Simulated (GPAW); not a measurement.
Two runs on BN (Qingsongite).

```xyz
2
Lattice="0.0000 1.8075 1.8075 1.8075 0.0000 1.8075 1.8075 1.8075 0.0000" Properties=species:S:1:pos:R:3 pbc="T T T"
B     0.0000    0.0000    0.0000
N     0.9037    0.9038    0.9037
```

The cell and positions come from the Crystallography Open Database and are kept as given unless a step says otherwise.

The first (GPAW, G0W0 on PBE, PAW, 8×8×8 mesh, 81 bands, screening to 210 eV, Godby-Needs plasmon pole) moved the gap on the mesh from 4.46 eV to 6.02 eV.

Question: What gap does the second give (GPAW, G0W0 on PBE, PAW, 8×8×8 mesh, 81 bands, screening to 210 eV, full frequency, Hilbert transform)?

6.12 eV, that is +0.10 eV from the first. The treatment of frequency matters here.

These stock PAW sets were not made for GW.

In the G0W0 run levels were corrected at 2 k points alone, so a gap called «on the mesh» is the least over those, and an edge elsewhere would be missed.

Measured cost of this study's runs, whether or not they are used above (GPAW, PBE, BN, 2 atoms, cutoff 600 eV), all on 4 MPI ranks of Intel Xeon Platinum 8488C (Sapphire Rapids), shared host:

| run | k-mesh | bands | screening cutoff | frequencies | wall time |
| --- | --- | --- | --- | --- | --- |
| SCF | 12×12×12 | – | – | – | 4.2 s |
| states at fixed density | 8×8×8 | 185 | – | – | 4.1 s |
| G0W0 | 8×8×8 | 81 | 210 eV | plasmon pole | 58 s |
| G0W0 | 8×8×8 | 81 | 210 eV | full frequency | 1.8 min |

Each time is that of one step. Some steps read the files of earlier runs, which need not all be listed here.

[Paths, hosts, dates, memory and timing lines, banners, echoed tables and standing remarks are left out of the program output.]

[Logs are printed without paths, hosts, clocks, repeated set-up lines and the standing remarks that a program may print on its own settings, such as how far it seeks lower states.]

[Runs of the session that timed out or met a known fault of the program may be left out.]

[Hosts, paths, dates, database ids (printed as entryN), source tags and the programs' standing remarks are cut or masked in the printed files.]
